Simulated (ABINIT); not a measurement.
# BP (F-43m): the gap against temperature, part 2 of 2

How much does zero-point motion change the gap of BP (F-43m)?

ABINIT 10.8.3; DFT LDA, scalar-relativistic, plane waves, PseudoDojo norm-conserving pseudopotentials.

So far. Step 8 (Dispersion): All branches are real along the path. Step 9 (Sums over the zone): At 300 K the heat capacity has reached 58 % of the Dulong-Petit value. The relaxed cell has a = 4.487 Å (conventional setting).

## (12) Band edges against temperature

Fan and Debye-Waller terms are first summed on the solved q mesh alone.

zpr.abi

```
# electron-phonon self-energy
optdriver 7
eph_task 4
getwfk_filepath "nscfo_WFK"
getddb_filepath "all_DDB"
getdvdb_filepath "all_DVDB"
getpot_filepath "gso_POT"
eph_stern 1
ddb_ngqpt 4 4 4
eph_ngqpt_fine 4 4 4
eph_intmeth 1
zcut 0.1 eV
tmesh 0.0 100.0 9
gw_qprange 0
symsigma 1
eph_np_pqbks 1 16 1 1 1
dipquad 0
quadquad 0
prtphdos 0
ph_nqpath 0

# basis, mesh and filling
ecut 34.0
ngkpt 24 24 24
nshiftk 1
shiftk 0.0 0.0 0.0
istwfk *1
occopt 1
nband 10
nstep 100
diemac 9.0
prtebands 0
prtgsr 0
useylm 1

# cell and atoms
acell 5.995999681 5.995999681 5.995999681
rprim 
    -0.7071067812 0.0 0.7071067812
    0.0 0.7071067812 0.7071067812
    -0.7071067812 0.7071067812 0.0
ntypat 2
znucl 5 15
natom 2
typat 1 2
xred 
    0.0 0.0 0.0
    0.25 0.25 0.25
pp_dirpath "./pseudo"
pseudos "B.upf, P.upf"
```

Run with:

```
$ OMP_NUM_THREADS=1 mpirun -n 16 abinit zpr.abi > zpr.log
```

It took 3.1 s on 16 MPI ranks of Arm Neoverse V2, shared host.

Read from the output:

```yaml
kohn_sham_gap_on_the_mesh: 1.157 eV
zero_point_shift_of_the_gap: -116 meV
shift_of_the_gap_at_300_k: -124 meV
```

At zero temperature. Terms at the band edges:

```
             edge      k (fractions)  Kohn-Sham level (eV)  Fan (meV)  Debye-Waller (meV)  sum (meV)      Z
      valence top              0 0 0                 7.657       -697                 771         75  0.953
conduction bottom  0.41667 0.41667 0                 8.814       -223                 183        -41  0.971
```

Electron-phonon part alone, no thermal expansion. Change of the gap against temperature:

```
temperature (K)  on the mass shell (meV)  linearised quasiparticle (meV)
              0                     -116                            -110
            100                     -116                            -110
            200                     -117                            -112
            300                     -124                            -118
            400                     -134                            -127
            500                     -147                            -138
            600                     -162                            -150
            700                     -177                            -163
            800                     -193                            -176
```

At 0 K, on the mass shell, the valence top moves by +75 meV and the conduction bottom by -41 meV; Fan and Debye-Waller terms largely cancel.

## (13) Band edges against temperature

The sum is carried to a 12×12×12 mesh with interpolated potentials, at a broadening of 0.1 eV.

Changes to zpr.abi since step 12:

```diff
@@ -9,3 +9,3 @@
 ddb_ngqpt 4 4 4
-eph_ngqpt_fine 4 4 4
+eph_ngqpt_fine 12 12 12
 eph_intmeth 1
```

Elapsed: 9.9 s, on 16 MPI ranks; 2.6 min of CPU time.

This step gave:

```
zero-point shift of the gap : -100 meV
shift of the gap at 300 K   : -116 meV
```

At zero temperature. Terms at the band edges:

```
             edge      k (fractions)  Kohn-Sham level (eV)  Fan (meV)  Debye-Waller (meV)  sum (meV)      Z
      valence top              0 0 0                 7.657       -732                 789         57  0.943
conduction bottom  0.41667 0.41667 0                 8.814       -231                 188        -43  0.969
```

At 0 K, on the mass shell, the valence top moves by +57 meV and the conduction bottom by -43 meV; Fan and Debye-Waller terms largely cancel.

## (14) Band edges against temperature

The sum is carried to a 24×24×24 mesh with interpolated potentials, at a broadening of 0.1 eV.

Changes to zpr.abi since step 13:

```diff
@@ -9,3 +9,3 @@
 ddb_ngqpt 4 4 4
-eph_ngqpt_fine 12 12 12
+eph_ngqpt_fine 24 24 24
 eph_intmeth 1
```

Wall time 37 s (16 MPI ranks); 9.9 min of CPU time.

Read from the output:

```yaml
shift_of_the_gap_at_300_k: -117 meV
```

At zero temperature. Terms at the band edges:

```
             edge      k (fractions)  Kohn-Sham level (eV)  Fan (meV)  Debye-Waller (meV)  sum (meV)      Z
      valence top              0 0 0                 7.657       -734                 791         57  0.942
conduction bottom  0.41667 0.41667 0                 8.814       -232                 188        -43  0.966
```

At 0 K, on the mass shell, the valence top moves by +57 meV and the conduction bottom by -43 meV; Fan and Debye-Waller terms largely cancel.

## (15) Electron-phonon self-energy

On the same mesh the broadening is made smaller; the limit of no broadening needs ever denser meshes.

Changes to zpr.abi since step 14:

```diff
@@ -11,3 +11,3 @@
 eph_intmeth 1
-zcut 0.1 eV
+zcut 0.02 eV
 tmesh 0.0 100.0 9
```

Run time: 38 s. Hardware: 16 MPI ranks.

Numbers from this step:

```
zero-point shift of the gap : -103 meV
shift of the gap at 300 K   : -120 meV
```

At zero temperature. Terms at the band edges:

```
             edge      k (fractions)  Kohn-Sham level (eV)  Fan (meV)  Debye-Waller (meV)  sum (meV)      Z
      valence top              0 0 0                 7.657       -733                 791         59  0.928
conduction bottom  0.41667 0.41667 0                 8.814       -232                 188        -44  0.959
```

At 0 K, on the mass shell, the valence top moves by +59 meV and the conduction bottom by -44 meV; Fan and Debye-Waller terms largely cancel.

## (16) The sums compared

A converged shift doesn't depend on mesh or broadening.

On the mass shell; meshes finer than the solved one use interpolated potentials. Shifts by mesh:

```
q mesh of the sum  broadening (eV)  shift at 0 K (meV)  shift at 300 K (meV)  CPU time (s)
            4x4x4              0.1                -116                  -124          47.3
         12x12x12              0.1                -100                  -116         155.8
         24x24x24              0.1                -100                  -117         593.5
         24x24x24             0.02                -103                  -120         600.2
```

## (17) Outcome

```yaml
space_group_after_relaxation: F-43m
volume_per_atom: 11.3 Å³
highest_optical_zone_centre_mode_no_lo_to_term: 821.1 cm⁻¹
highest_mode_moved_by_the_lo_to_term: 828.6 cm⁻¹
mean_high_frequency_dielectric_constant: 9.16
largest_born_charge_in_size_third_of_the_trace: 0.644 e
mean_static_dielectric_constant: 9.33
q_mesh: 4×4×4
lowest_mode_on_the_q_mesh_acoustic_ones_at_the_zone_centre_apart: 179.0 cm⁻¹
zero_point_energy_per_atom: 102.9 meV
heat_capacity_at_300_k: 14.5 J/(mol atoms K)
vibrational_entropy_at_300_k: 9.84 J/(mol atoms K)
kohn_sham_gap_on_the_mesh: 1.16 eV
zero_point_shift_of_the_gap: -103 meV
shift_of_the_gap_at_300_k: -120 meV
imaginary_modes_on_the_q_mesh: none
```

Electron-phonon coupling alone, on the mass shell and without the expansion of the lattice, changes the 1.16 eV Kohn-Sham gap of BP (F-43m) by -103 meV at 0 K and by -120 meV at 300 K, in the last sum; the other sums gave -116, -100 and -100 meV at 0 K. At the LDA level the optical modes of BP (F-43m) at the zone centre (no LO-TO term) lie at 821 cm⁻¹. Along the directions run, the highest mode that the macroscopic field moves lies at 829 cm⁻¹. Lattice motion raises the mean dielectric constant from 9.160 to 9.326. The Lyddane-Sachs-Teller relation holds: (ωLO/ωTO)² is 1.02 and ε₀/ε∞ is 1.02. These are harmonic frequencies at zero temperature: anharmonic shifts and linewidths and thermal expansion are left out.

Comparison with the measured values:

| quantity | measured | LDA PseudoDojo norm-conserving, ABINIT |
| --- | --- | --- |
| lattice constant a (Å) | 4.5383 | 4.487 (-1.1 %) |
| Raman mode, TO at Gamma (T2), ambient … (cm⁻¹) | 794 | 821 (+3.4 %) |

Measured values from arxiv:1906.04101 (2019) and arxiv:1505.05714 (2015).

How well it matches: The lattice constant a is off by -1.1 %: fair agreement. The Raman mode is off by +3.4 %: fair agreement. The grades are ours: good and fair within 0.7 and 1.5 % for the lattice constant a and 3 and 7 % for the Raman mode. Zero-point motion and thermal expansion (measured at up to 300 K) are not in the computed lattice constants and Raman mode.

[Host names and launcher messages were left out of these logs when they were recorded.]

[Logs are printed without paths, hosts, clocks, repeated set-up lines and the standing remarks that a program may print on its own settings, such as how far it seeks lower states.]

[Hosts, paths, dates, database ids (printed as entryN), source tags and the programs' standing remarks are cut or masked in the printed files.]
